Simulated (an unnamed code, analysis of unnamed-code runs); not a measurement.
# V_Al-O_N (−1) in a 96-atom cell of AlN (P6_3mc)

How does the lattice of AlN (P6_3mc) respond to V_Al-O_N at charge −1, and which states lie at the filling edge? The model is a cell of 96 host atoms with 1 site emptied and 1 O put on a site of the host.

Main program and level: unnamed code; plane-wave PAW DFT, LDA; relaxation and single points of a defect supercell at fixed charge in a uniform background.

### Step 1. Set-up

The cell holds 95 atoms: 47 Al, 47 N and 1 O. Cell: a = 10.700 Å, b = 10.700 Å, c = 9.887 Å, α = 90.0°, β = 90.0°, γ = 120.0°. It derives from AlN (space group P6_3mc). Nearest the centre at fractional (0.667, 0.667, 0.498): N83 at 1.88 Å, O81 at 1.88 Å, N82 at 1.88 Å, N91 at 1.89 Å, Al75 at 3.05 Å, Al73 at 3.05 Å, Al74 at 3.05 Å, Al86 at 3.05 Å. The cell carries charge −1.

Screening for the image-charge correction: ε∞ = (4.50, 4.50, 4.73), ε0 = (8.21, 8.21, 9.77), from a response run on this crystal (DFPT, PBEsol) at that run's own cell.

The cell's shortest repeat is 9.9 Å.

The run is spin-polarised, with the moment locked to 1 μB.

### Step 2. Relaxing the atoms, LDA

Each atom starts 0.05 Å or so off its site in a random direction: a symmetric start keeps its symmetry, and would miss off-centre moves and Jahn–Teller distortions. Forces are taken at the zone centre alone. The cell holds 1 electron more than the neutral one, with a uniform background that keeps it neutral on the whole. The electron count is odd, so at least one spin is unpaired; this run locks the moment at 1 μB.

Input file qm1_M1.relax_smeared/input.yaml:

```yaml
crystal:
  lattice:
    - [4.63315671, 2.67495427, 0.0]
    - [-4.63315671, 2.67495427, 0.0]
    - [0.0, 0.0, 4.94327145]
  atoms:
    - { symbol: Al, position: [0.0, 0.33333333, 0.49700755] }
    - { symbol: Al, position: [0.33333333, 0.0, 0.49700755] }
    - { symbol: Al, position: [0.66666667, 0.66666667, 0.49700755] }
    - { symbol: Al, position: [0.0, 0.66666667, 0.99700755] }
    - { symbol: Al, position: [0.33333333, 0.33333333, 0.99700755] }
    - { symbol: Al, position: [0.66666667, 0.0, 0.99700755] }
    - { symbol: "N", position: [0.0, 0.66666667, 0.37899245] }
    - { symbol: "N", position: [0.33333333, 0.33333333, 0.37899245] }
    - { symbol: "N", position: [0.66666667, 0.0, 0.37899245] }
    - { symbol: "N", position: [0.0, 0.33333333, 0.87899245] }
    - { symbol: "N", position: [0.33333333, 0.0, 0.87899245] }
    - { symbol: "N", position: [0.66666667, 0.66666667, 0.87899245] }
  supercell: [2, 2, 2]
  defects: [{ vacancy: 76 }, { substitution: { at: 81, symbol: O } }]
total_charge: -1
basis:
  ecutwfc: 420
  xc_grid: 2
hamiltonian:
  xc: lda
kpoints:
  mp_grid: { grid: [1, 1, 1] }
magnetization:
  spin_polarized: true
  initial_magnetization: 1
  spin_locking: { lock_magnetization: hard }
scf:
  occupations: { method: fermi_dirac, width: 0.01 }
  max_iter: 80
output:
  forces: true
  charged_corrections:
    epsilon: [4.5, 4.5, 4.73]
    static_epsilon: [8.21, 8.21, 9.77]
    defect_position: [0.666667, 0.666667, 0.4985]
relax:
  f_tol: 0.01
  max_steps: 80
  random_displacement: { amplitude: 0.05, seed: 7 }
checkpoint:
  write: "../qm1_M1.relax_smeared.run"
  compress: false
  write_wavefunctions: true
  write_every: 100000
```

Launch:

```console
> dft run input.yaml --threads 4 --pin off --max-ram 7536MiB --backend cpu --events-out ev --progress --plain --runs-dir out
```

Numbers of over 12 decimals in the logs are rounded to 6 here.

The program printed:

```text
[... repeated set-up lines and file paths are left out, and long positions are rounded to six places ...]
Engine: dft, x86_64-unknown-linux-gnu
Pseudopotentials: kind: paw
Pseudopotential: Al, paw, valence charge 3, recommended cutoff 420 eV (normal), Al.paw
Pseudopotential: N, paw, valence charge 5, recommended cutoff 420 eV (normal), N.paw
Pseudopotential: O, paw, valence charge 6, recommended cutoff 420 eV (normal), O.paw
Functional definition: SPW92
  exchange = slater_x
  correlation = pw_c
Crystal: 95 atoms, lattice volume = 980.230 Å³
Basis set: ecut = 420 eV, 19239 PW (Γ), exchange–correlation on 144×144×144 points (8 copies of the dense FFT grid, shifted against one another)
Bands: 287, of which v1, the nominal top of the filled ones, is band 192 counted from 1 (191 counted from 0)
Symmetry: 1 space group operations
k-points: 1
Non-local potential: Al, projectors of the file, l = 0: 2, l = 1: 2, l = 2: 1
Non-local potential: N, projectors of the file, l = 0: 2, l = 1: 2, l = 2: 1
Non-local potential: O, projectors of the file, l = 0: 2, l = 1: 2, l = 2: 1
PAW form: soft (Blöchl's): semilocal exchange-correlation on the pseudo side does not see the compensation charge
PAW frozen core: Al, regenerated for the run's functional, and the local potential with it (the file was generated under x = pbe(κ = 0.804, μ = 0.219515), c = pbe(β = 0.066725))
PAW frozen core: N, regenerated for the run's functional, and the local potential with it (the file was generated under x = pbe(κ = 0.804, μ = 0.219515), c = pbe(β = 0.066725))
PAW frozen core: O, regenerated for the run's functional, and the local potential with it (the file was generated under x = pbe(κ = 0.804, μ = 0.219515), c = pbe(β = 0.066725))
PAW one-centre angular grid: Al, 110 points (default); XC on 64 Gauss nodes
PAW one-centre angular grid: N, 110 points (default); XC on 64 Gauss nodes
PAW one-centre angular grid: O, 110 points (default); XC on 64 Gauss nodes
Initial density: superposition of atomic densities (chi_scale 0.1, normalization cell, long waves kept (reshape's long-wave potential 0.36 eV rms))
Starting moments: Σ|m| = 1 μB on 95 of 95 sites
Initial wavefunctions: pseudopotential atomic-orbital guess
Functional: x = slater, c = lda
SCF iter   1: F=—  HF=-42432.678768 eV  |F-HF|=—  |Δ(HF+E_count)|=         —  Δρ=7.10e-2 (↑6.75e-2 ↓7.10e-2)  dr2=2.33e2  dr2_m=7.06e-1  M=1.000 μB ∫|m|=1.030 μB  β_m=0.30  ethr=3.10e-3  ⟨swp⟩=6.0  Hψ=2498  notcnv=0  defer=74
preconditioner: auto → Resta (q_TF=auto, 2.333 Å⁻¹)  ε∞=3.7  [insulator: Δε(μ)=0.586 eV  Ē_g=14.195 eV  σ=0.010 eV  W_gap=1.00  n_scr=198 (ndim 8)  ℏωp=23.2 eV  f_vac=0.000  D(μ)=0.00/eV (n_scr^D=0)  ε∞_Penn≈3.7]
spin=Collinear: Resta preconditioning applied to the charge; magnetization (m = ρ↑ − ρ↓) channel mixes plain (no charge-response kernel on spin).
SCF iter   2: F=—  HF=-42378.817481 eV  |F-HF|=—  |Δ(HF+E_count)|=    5.39e1  Δρ=3.43e-2 (↑3.23e-2 ↓3.43e-2)  dr2=5.11e1  dr2_m=3.19e-1  M=1.000 μB ∫|m|=1.043 μB  β_m=0.41  ethr=3.10e-3  ⟨swp⟩=3.0  Hψ=1064  notcnv=0  defer=178
SCF iter   3: F=—  HF=-42364.362611 eV  |F-HF|=—  |Δ(HF+E_count)|=    1.45e1  Δρ=2.13e-2 (↑1.63e-2 ↓2.13e-2)  dr2=1.11e1  dr2_m=3.68e-1  M=1.000 μB ∫|m|=1.076 μB  β_m=0.43  ethr=3.10e-3  ⟨swp⟩=2.5  Hψ=1070  notcnv=0  defer=172
SCF iter   4: F=—  HF=-42362.702983 eV  |F-HF|=—  |Δ(HF+E_count)|=    1.66e0  Δρ=1.30e-2 (↑9.62e-3 ↓1.30e-2)  dr2=4.06e0  dr2_m=1.14e-1  M=1.000 μB ∫|m|=1.081 μB  β_m=0.47  ethr=2.90e-3  ⟨swp⟩=2.0  Hψ=1064  notcnv=0  defer=172
SCF iter   5: F=—  HF=-42361.900698 eV  |F-HF|=—  |Δ(HF+E_count)|=   8.02e-1  Δρ=9.14e-3 (↑4.34e-3 ↓9.14e-3)  dr2=1.73e0  dr2_m=1.16e-1  M=1.000 μB ∫|m|=1.096 μB  β_m=0.44  ethr=1.06e-3  ⟨swp⟩=2.5  Hψ=805  notcnv=0  defer=172
SCF iter   6: F=—  HF=-42361.959085 eV  |F-HF|=—  |Δ(HF+E_count)|=   5.84e-2  Δρ=1.08e-2 (↑1.88e-3 ↓1.08e-2)  dr2=2.35e0  dr2_m=2.16e-1  M=1.000 μB ∫|m|=1.112 μB  β_m=0.32  ethr=4.51e-4  ⟨swp⟩=2.0  Hψ=960  notcnv=0  defer=172
SCF iter   7: F=—  HF=-42361.821258 eV  |F-HF|=—  |Δ(HF+E_count)|=   1.38e-1  Δρ=7.74e-3 (↑9.93e-4 ↓7.74e-3)  dr2=1.08e0  dr2_m=1.26e-1  M=1.000 μB ∫|m|=1.107 μB  β_m=0.55  ethr=4.51e-4  ⟨swp⟩=2.0  Hψ=414  notcnv=0  defer=172
SCF iter   8: F=—  HF=-42361.750984 eV  |F-HF|=—  |Δ(HF+E_count)|=   7.03e-2  Δρ=4.32e-3 (↑4.53e-4 ↓4.32e-3)  dr2=3.14e-1  dr2_m=4.28e-2  M=1.000 μB ∫|m|=1.082 μB  β_m=0.67  ethr=2.82e-4  ⟨swp⟩=1.5  Hψ=664  notcnv=0  defer=172
SCF iter   9: F=—  HF=-42361.755890 eV  |F-HF|=—  |Δ(HF+E_count)|=   4.91e-3  Δρ=6.01e-3 (↑2.93e-4 ↓6.01e-3)  dr2=5.69e-1  dr2_m=8.29e-2  M=1.000 μB ∫|m|=1.088 μB  β_m=0.50  ethr=8.19e-5  ⟨swp⟩=2.0  Hψ=412  notcnv=0  defer=172
SCF iter  10: F=—  HF=-42361.746834 eV  |F-HF|=—  |Δ(HF+E_count)|=   9.06e-3  Δρ=2.99e-3 (↑1.52e-4 ↓2.99e-3)  dr2=1.42e-1  dr2_m=2.02e-2  M=1.000 μB ∫|m|=1.072 μB  β_m=0.75  ethr=8.19e-5  ⟨swp⟩=1.0  Hψ=402  notcnv=0  defer=172
SCF iter  11: F=—  HF=-42361.745737 eV  |F-HF|=—  |Δ(HF+E_count)|=   1.10e-3  Δρ=1.91e-3 (↑9.44e-5 ↓1.91e-3)  dr2=6.06e-2  dr2_m=8.18e-3  M=1.000 μB ∫|m|=1.074 μB  β_m=0.60  ethr=3.72e-5  ⟨swp⟩=1.5  Hψ=404  notcnv=0  defer=172
SCF iter  12: F=—  HF=-42361.744813 eV  |F-HF|=—  |Δ(HF+E_count)|=   9.25e-4  Δρ=8.90e-4 (↑3.78e-5 ↓8.90e-4)  dr2=1.31e-2  dr2_m=1.81e-3  M=1.000 μB ∫|m|=1.071 μB  β_m=0.75  ethr=1.58e-5  ⟨swp⟩=1.0  Hψ=402  notcnv=0  defer=172
SCF iter  13: F=—  HF=-42361.744540 eV  |F-HF|=—  |Δ(HF+E_count)|=   2.72e-4  Δρ=5.51e-5 (↑1.39e-5 ↓5.51e-5)  dr2=6.62e-5  dr2_m=5.33e-6  M=1.000 μB ∫|m|=1.070 μB  β_m=0.51  ethr=3.41e-6  ⟨swp⟩=1.5  Hψ=403  notcnv=0  defer=172
SCF iter  14: F=—  HF=-42361.745531 eV  |F-HF|=—  |Δ(HF+E_count)|=   9.91e-4  Δρ=1.64e-4 (↑3.58e-6 ↓1.64e-4)  dr2=4.46e-4  dr2_m=6.10e-5  M=1.000 μB ∫|m|=1.070 μB  β_m=0.51  ethr=1.73e-8  ⟨swp⟩=2.0  Hψ=867  notcnv=0  defer=172
SCF iter  15: F=—  HF=-42361.745527 eV  |F-HF|=—  |Δ(HF+E_count)|=   4.59e-6  Δρ=8.84e-5 (↑2.42e-6 ↓8.84e-5)  dr2=1.34e-4  dr2_m=1.71e-5  M=1.000 μB ∫|m|=1.070 μB  β_m=0.39  ethr=1.73e-8  ⟨swp⟩=2.0  Hψ=557  notcnv=0  defer=172
SCF iter  16: F=—  HF=-42361.745525 eV  |F-HF|=—  |Δ(HF+E_count)|=   1.62e-6  Δρ=3.91e-5 (↑1.17e-6 ↓3.91e-5)  dr2=2.62e-5  dr2_m=3.32e-6  M=1.000 μB ∫|m|=1.070 μB  β_m=0.49  ethr=1.73e-8  ⟨swp⟩=1.0  Hψ=402  notcnv=0  defer=172
SCF iter  17: F=—  HF=-42361.745525 eV  |F-HF|=—  |Δ(HF+E_count)|=   3.39e-7  Δρ=1.43e-5 (↑6.17e-7 ↓1.43e-5)  dr2=3.52e-6  dr2_m=4.37e-7  M=1.000 μB ∫|m|=1.070 μB  β_m=0.32  ethr=6.83e-9  ⟨swp⟩=1.0  Hψ=402  notcnv=0  defer=172
[...]
relax step   5: F+E_penalty+E_count = -42365.90501940 eV  Δ(F+E_penalty+E_count) = -2.594e-2 eV  max|allowed force component| = 3.147e-2 eV/Å  Δτ_max = 0.0346 Å  (13 SCF iters, dr2 threshold 1.24e-5 eV, accepted)
relax step   6: F+E_penalty+E_count = -42365.90526225 eV  Δ(F+E_penalty+E_count) = -2.429e-4 eV  max|allowed force component| = 1.107e-2 eV/Å  Δτ_max = 0.0021 Å  (10 SCF iters, accepted)
SCF iter   1: F=—  HF=-42365.904663 eV  |F-HF|=—  |Δ(HF+E_count)|=         —  Δρ=1.13e-3 (↑2.41e-5 ↓1.13e-3)  dr2=2.34e-2  dr2_m=2.85e-3  M=1.000 μB ∫|m|=1.062 μB  β_m=0.30  ethr=1.87e-5  ⟨swp⟩=4.0  Hψ=942  notcnv=0  defer=172
SCF iter   2: F=—  HF=-42365.907321 eV  |F-HF|=—  |Δ(HF+E_count)|=   2.66e-3  Δρ=3.06e-3 (↑1.64e-4 ↓3.06e-3)  dr2=1.71e-1  dr2_m=1.96e-2  M=1.000 μB ∫|m|=1.067 μB  β_m=0.19  ethr=6.10e-6  ⟨swp⟩=1.5  Hψ=809  notcnv=0  defer=172  recentre
SCF iter   3: F=—  HF=-42365.904322 eV  |F-HF|=—  |Δ(HF+E_count)|=   3.00e-3  Δρ=2.09e-4 (↑3.34e-5 ↓2.09e-4)  dr2=8.37e-4  dr2_m=9.46e-5  M=1.000 μB ∫|m|=1.061 μB  β_m=0.13  ethr=6.10e-6  ⟨swp⟩=2.0  Hψ=550  notcnv=0  defer=172
SCF iter   4: F=—  HF=-42365.904327 eV  |F-HF|=—  |Δ(HF+E_count)|=   5.37e-6  Δρ=3.19e-5 (↑3.19e-5 ↓2.50e-5)  dr2=2.82e-5  dr2_m=2.57e-6  M=1.000 μB ∫|m|=1.061 μB  β_m=0.35  ethr=2.18e-7  ⟨swp⟩=1.5  Hψ=403  notcnv=0  defer=172
SCF iter   5: F=—  HF=-42365.905316 eV  |F-HF|=—  |Δ(HF+E_count)|=   9.88e-4  Δρ=1.68e-4 (↑7.78e-6 ↓1.68e-4)  dr2=5.96e-4  dr2_m=6.43e-5  M=1.000 μB ∫|m|=1.061 μB  β_m=0.35  ethr=7.37e-9  ⟨swp⟩=2.5  Hψ=769  notcnv=0  defer=172
SCF iter   6: F=—  HF=-42365.905305 eV  |F-HF|=—  |Δ(HF+E_count)|=   1.02e-5  Δρ=3.09e-5 (↑5.09e-6 ↓3.09e-5)  dr2=8.86e-6  dr2_m=2.28e-6  M=1.000 μB ∫|m|=1.061 μB  β_m=0.68  ethr=7.37e-9  ⟨swp⟩=2.0  Hψ=558  notcnv=0  defer=172
SCF iter   7: F=—  HF=-42365.905305 eV  |F-HF|=—  |Δ(HF+E_count)|=   2.55e-7  Δρ=1.07e-5 (↑2.52e-6 ↓1.07e-5)  dr2=1.66e-6  dr2_m=3.17e-7  M=1.000 μB ∫|m|=1.061 μB  β_m=0.84  ethr=2.31e-9  ⟨swp⟩=2.0  Hψ=550  notcnv=0  defer=172
SCF iter   8: F=—  HF=-42365.905305 eV  |F-HF|=—  |Δ(HF+E_count)|=   8.37e-8  Δρ=6.75e-6 (↑8.90e-7 ↓6.75e-6)  dr2=1.01e-6  dr2_m=1.00e-7  M=1.000 μB ∫|m|=1.061 μB  β_m=0.92  ethr=4.34e-10  ⟨swp⟩=2.0  Hψ=557  notcnv=0  defer=172
SCF iter   9: F=—  HF=-42365.905305 eV  |F-HF|=—  |Δ(HF+E_count)|=   1.46e-8  Δρ=8.98e-6 (↑8.21e-7 ↓8.98e-6)  dr2=1.66e-6  dr2_m=1.73e-7  M=1.000 μB ∫|m|=1.061 μB  β_m=0.80  ethr=2.63e-10  ⟨swp⟩=1.5  Hψ=403  notcnv=0  defer=172
SCF iter  10: F=—  HF=-42365.905305 eV  |F-HF|=—  |Δ(HF+E_count)|=   2.92e-8  Δρ=6.03e-6 (↑2.76e-7 ↓6.03e-6)  dr2=7.18e-7  dr2_m=8.04e-8  M=1.000 μB ∫|m|=1.061 μB  β_m=0.75  ethr=2.63e-10  ⟨swp⟩=1.0  Hψ=402  notcnv=0  defer=172
SCF iter  11: F=-42365.905305 eV  HF=-42365.905305 eV  |F-HF|=4.52e-8  |Δ(HF+E_count)|=   1.46e-8  Δρ=1.63e-6 (↑1.15e-7 ↓1.63e-6)  dr2=5.35e-8  dr2_m=5.83e-9  M=1.000 μB ∫|m|=1.061 μB  ethr=2.61e-11  ⟨swp⟩=2.0  Hψ=1066  notcnv=0
SCF 7 converged in 11 iterations: F = -42365.905305 eV  dr2 = 5.35e-8
relax step   7: F+E_penalty+E_count = -42365.90530495 eV  Δ(F+E_penalty+E_count) = -4.270e-5 eV  max|allowed force component| = 5.293e-3 eV/Å  Δτ_max = 0.0011 Å  (11 SCF iters, accepted)
NSCF: frozen V_eff on 1 k-points
the band table was solved once a step of the walk had ended and its energy, with any forces and stress, was formed, with the checks that follow a solve (2775 applications of the Hamiltonian). They found nothing against the state; [...]
SCF converged after 11 iterations
Stability checked in part: among states of this total moment the steps that led to this state did not find it unstable. No probe was made; neither looks for a lower state of another moment (fixed_total_moment; see scf.lower_state_search)
Magnetization: 1.0000 μB (192.0000 up, 191.0000 down)
Absolute magnetization: 1.0637 μB (∫|ρ↑−ρ↓|, with the PAW one-centre terms)
Spin contamination: 0.0024 ħ² per cell (⟨S²⟩ above its minimum at these occupations)
Per-site moments (μB) at R_I (Å): [(-6.205740340936693e-6, 0.772726), (9.988556076634341e-6, 0.772635), (2.0374844334789502e-5, 0.770311), [... 92 left out ...]
Free energy (F): -42365.905305 eV
Harris-Foulkes:  -42365.905305 eV  (|F-HF|=4.52e-8)
Internal energy: -42365.891442 eV  (E = F + TS)
E sigma→0 (E₀):  -42365.898374 eV
Entropy (-TS):   -0.013863 eV (-0.146 meV/atom)
Fermi energy:    7.862064 (↑ 9.385059, ↓ 7.862064) eV
--- Per-component energies (eV) ---
  E_band       = 621.588232
  E_kinetic    = 7697.634573
  E_local      = -11055.871724  (includes V_loc(G=0)·N_el)
  E_nonlocal   = 2763.338460
  E_hartree    = 3796.268103
  E_xc         = -4818.364131
  E_vxc        = -5172.300857  (∫ρ·V_xc dr)
  E_paw        = -26568.799292  (= ΣΔE_a)
  E_vpaw       = -1203.755666  (= ΣTr[D̂ρ^β])
  E_aug_tail   = 0.006849  (compensation charges beyond the density's cutoff)
  E_ewald      = -14186.581949
  E_core_change = 6.477668  (= ΣΔE_core)
  E_smearing   = -0.013863  (= −TS)
  E_closure    = -0.000000  (closes the sum)
  E_deformation_potential = -17.302465  (in the stress; not in F)
  Σ components = -42365.905305   (vs F -42365.905305, Δ=0.00e0)
--- Forces (eV/Å), atoms counted from 1 ---
  atom   1  Al     0.00066814    -0.00080080     0.00197919
  atom   2  Al    -0.00059258    -0.00049786     0.00169902
  [... 70 atoms left out ...]
  atom  73  Al     0.00010338     0.00004638     0.00161750
  atom  74  Al    -0.00058643     0.00056012     0.00167464
  atom  75  Al     0.00058308     0.00002932     0.00248163
  [... 5 atoms left out ...]
  atom  81  O      0.00129942     0.00082412     0.00109608
  atom  82  N      0.00017185    -0.00128618     0.00063435
  atom  83  N     -0.00076886     0.00074431    -0.00071644
  atom  84  Al    -0.00513017    -0.00285729     0.00015502
  atom  85  Al     0.00461206    -0.00231347     0.00032891
  atom  86  Al     0.00011900     0.00529364    -0.00058179
  [... 4 atoms left out ...]
  atom  91  N      0.00170428     0.00020737    -0.00188992
  [... 4 atoms left out ...]
  max |Σ_I F_I| component: 5.25e-5 eV/Å
--- Charged-cell corrections in eV (Makov–Payne, q = -1.000 e, ε = [8.210, 8.210, 9.770]) ---
  F (periodic)     = -42365.905305  (uncorrected; the corrections below are reported, never added to it)
  E_corr1          = +0.237661  (monopole, q²α_M/2ε̄L, of the cell on which ε is isotropic)
  F Makov-Payne    = -42365.667644  (F + E_corr1; no measured alignment; for a localised charge, not one spread in a band: unchecked)
  no potential alignment in this run, which stands beside a crystal: run the host's input off dft write-host-input, and read the two finished runs by dft place-levels (neither reads a slab, a wire or a sheet, whose cell leaves a vacuum)
--- Band table (eV) ---
  k-point 0 ↑: bands = ["-11.0358", "-8.2451", "-7.3669", "-7.3448", [... 279 left out ...] "17.1994", "17.4088", "17.5324", "17.6096"]
  k-point 0 ↓: bands = ["-11.0355", "-8.2381", "-7.3639", "-7.3428", [... 279 left out ...] "17.2107", "17.4293", "17.5487", "17.6239"]
--- Relaxed structure (7 steps of the walk, 7 accepted, 0 SCFs on fresh bases) ---
  F+E_penalty+E_count = -42365.90530495 eV   max|allowed force component| = 5.293e-3 eV/Å
  atoms:
    - { symbol: Al, position: [-0.001086, 0.165260, 0.249359] }
    - { symbol: Al, position: [0.165549, -0.001468, 0.249443] }
    [... 70 atoms left out ...]
    - { symbol: Al, position: [0.500548, 0.666215, 0.246640] }
    - { symbol: Al, position: [0.666806, 0.500811, 0.250295] }
    - { symbol: Al, position: [0.832199, 0.831610, 0.250299] }
    [... 5 atoms left out ...]
    - { symbol: O, position: [0.475160, 0.666212, 0.428832] }
    - { symbol: N, position: [0.666545, 0.482949, 0.433800] }
    - { symbol: N, position: [0.849799, 0.849465, 0.433820] }
    - { symbol: Al, position: [0.501344, 0.666217, 0.749460] }
    - { symbol: Al, position: [0.667118, 0.500193, 0.745852] }
    - { symbol: Al, position: [0.833149, 0.832248, 0.745871] }
    [... 4 atoms left out ...]
    - { symbol: N, position: [0.666593, 0.666227, 0.712458] }
    [... 4 atoms left out ...]
```

Wall time 84 s (4 threads of Intel Xeon Platinum 8259CL at 2.50GHz (Skylake/Cascade Lake), shared host); peak memory 1.9 GiB; 5.3 min of CPU time.

Step by step:

| step | energy less that of the first step (eV) | largest force component (eV/Å) |
| --- | --- | --- |
| 1 | 0.0000 | 2.5670 |
| 2 | -2.9885 | 1.3565 |
| 3 | -4.0914 | 0.5452 |
| 4 | -4.1336 | 0.2769 |
| 5 | -4.1595 | 0.0315 |
| 6 | -4.1597 | 0.0111 |
| 7 | -4.1598 | 0.0053 |

The atoms that moved most (Å, from the sites as typed, ahead of the random displacement, the mean shift of all atoms taken out):

| atom | dx | dy | dz | length |
| --- | --- | --- | --- | --- |
| O81 | -0.230 | -0.133 | -0.105 | 0.285 |
| N91 | 0.000 | 0.000 | 0.227 | 0.227 |
| N82 | 0.153 | -0.089 | -0.056 | 0.186 |
| N83 | -0.001 | 0.177 | -0.056 | 0.186 |
| Al88 | 0.005 | 0.003 | -0.057 | 0.057 |
| N93 | -0.027 | -0.016 | 0.023 | 0.039 |
| N95 | 0.002 | 0.028 | 0.005 | 0.029 |
| N94 | 0.025 | -0.012 | 0.005 | 0.028 |

The largest force component ends at 0.0053 eV/Å, within the tolerance of 0.01 eV/Å. The energy fell by 4.16 eV, counted from the randomly displaced start.

Neighbours of the ideal centre at the end:

| atom | distance (Å) |
| --- | --- |
| N83 | 2.059 |
| N82 | 2.067 |
| N91 | 2.115 |
| O81 | 2.159 |
| Al86 | 3.023 |
| Al75 | 3.024 |
| Al85 | 3.027 |
| Al74 | 3.029 |
| Al84 | 3.046 |
| Al73 | 3.058 |
| Al54 | 3.072 |
| Al28 | 3.074 |
| N79 | 3.075 |
| Al77 | 3.078 |
| Al52 | 3.081 |

(Part 1 of 2 ends here.)

[Logs are printed without paths, hosts, clocks, repeated set-up lines and the standing remarks that a program may print on its own settings, such as how far it seeks lower states.]

[Hosts, paths, dates, database ids (printed as entryN), source tags and the programs' standing remarks are cut or masked in the printed files.]

[A defect's name tells the site on which it was built; relaxed atoms can leave that site.]

[For some hosts the program warned that the k-mesh of the response run may be too coarse for force constants and the static dielectric constant; such warnings are not shown here.]
